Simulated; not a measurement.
# Calculated records

## CdCu2SnTe4: spectral function in the small cell's zone

Symmetry: I-42m, No. 121, tetragonal system. The conventional cell has a = 6.287 Å, b = 6.287 Å, c = 12.528 Å, α = 90.00°, β = 90.00°, γ = 90.00°. Nearest to Te lie 2 Cu at 2.60 Å and 1 Sn at 2.84 Å and 1 Cd at 2.86 Å. Sn has 4 Te at 2.84 Å nearest. Nearest to Cd lie 4 Te at 2.86 Å. Nearest to Cu lie 4 Te at 2.60 Å. Farther neighbours and most contacts between anions are not listed.

```xyz
8
Lattice="-3.1433 3.1433 6.2642 3.1433 -3.1433 6.2642 3.1433 3.1433 -6.2642" Properties=species:S:1:pos:R:3 pbc="T T T"
Te    1.5607    1.5607    4.4832
Te    1.5826    1.5826   -1.7811
Te    1.5607   -1.5607    8.0453
Te   -1.5607    1.5607    8.0453
Sn    0.0000    0.0000    6.2642
Cd    0.0000    0.0000    0.0000
Cu    3.1433    0.0000    3.1321
Cu    0.0000    3.1433    3.1321
```

- method: DFT, r2SCAN, plane-wave PAW, default files, scalar-relativistic (and 1 further level or step)
- program: unnamed code
- settings of one run: cutoff 500 eV, 8×8×8 k-mesh, Fermi-Dirac occupations, smearing width 0.05 eV, photon energies (21.2, 100, 150, 1486.7, 8047.8) eV, gaussian fwhm 0.6 eV, lorentzian fwhm at zero 0.2 eV, lorentzian slope 0.03 eV per eV, sample temperature 77 K, light linear, analyser angle 30 deg from the beam (unpolarised) or the polarisation (linear), emission gaussian fwhm 0.8 eV, DOS k mesh 12×12×12, DOS method tetrahedron, spectral half width 0.2 eV, supercell matrix ([-1, 0, 1], [1, 0, 1], [0, 1, -1]), paw
- cost: 2 runs, 4 min in all on 4 threads of Intel Xeon Platinum 8488C (Sapphire Rapids), shared host (the runs of this entry)
- notes: At 1486.7 eV the valence spectrum has its highest listed peaks within 13 eV at 2.0 eV (Cu 3d), 3.2 eV (Te 5p), 9.0 eV (Cd 4d) and 11.7 eV (Te 5s), and the deeper Sn 4d line at 22.9 eV is higher still (without the spin–orbit splitting that a measurement shows). Spin–orbit coupling is left out, which matters for the heavy atoms here. Semilocal Kohn–Sham gaps are too small.
- least gap of the main run, on its meshes and path: 0.06 eV
- valence top among the solved points: 0.00 eV, weight 0.99 at (0.00, 0.00, 0.00) of the small cell's zone
- conduction bottom among the solved points: 0.06 eV, weight 0.83 at (0.00, 0.00, 0.00) of the small cell's zone
- weight of the stored levels near the edges (6 eV each way at most) held by levels of under half a state: 17 %, in 10.7 levels a point
- strongest listed peak within 13 eV of the zero, at 1486.7 eV: 9.0 eV binding, mostly Cd 4d
- strongest listed peak within 13 eV of the zero, at 21.2 eV: 3.3 eV binding, mostly Te 5p
- Cd 4d centre of the filled part: -8.97 eV (10.0 states an atom)

In CdCu2SnTe4, 57 % of the unfolded weight of the stored levels near the edges (6 eV each way at most) lies in levels of weight 0.8 or more, which follow one band of the small cell, and 17 % in levels under 0.5; close or degenerate levels can share a band's weight without a visible splitting, and the cell has a gap of 0.06 eV. At 21.2 eV the valence spectrum has its highest listed peaks within 10.8 eV at 1.9 eV (Te 5p), 3.3 eV (Te 5p) and 9.0 eV (Cd 4d).

[Logs are printed without paths, hosts, clocks, repeated set-up lines and the standing remarks that a program may print on its own settings, such as how far it seeks lower states.]

[Hosts, paths, dates, database ids (printed as entryN), source tags and the programs' standing remarks are cut or masked in the printed files.]

[Maps of the electrostatic potential energy from the program leave out the sawtooth potential of an applied field or a dipole correction, so their vacuum need not be flat; work functions include it.]
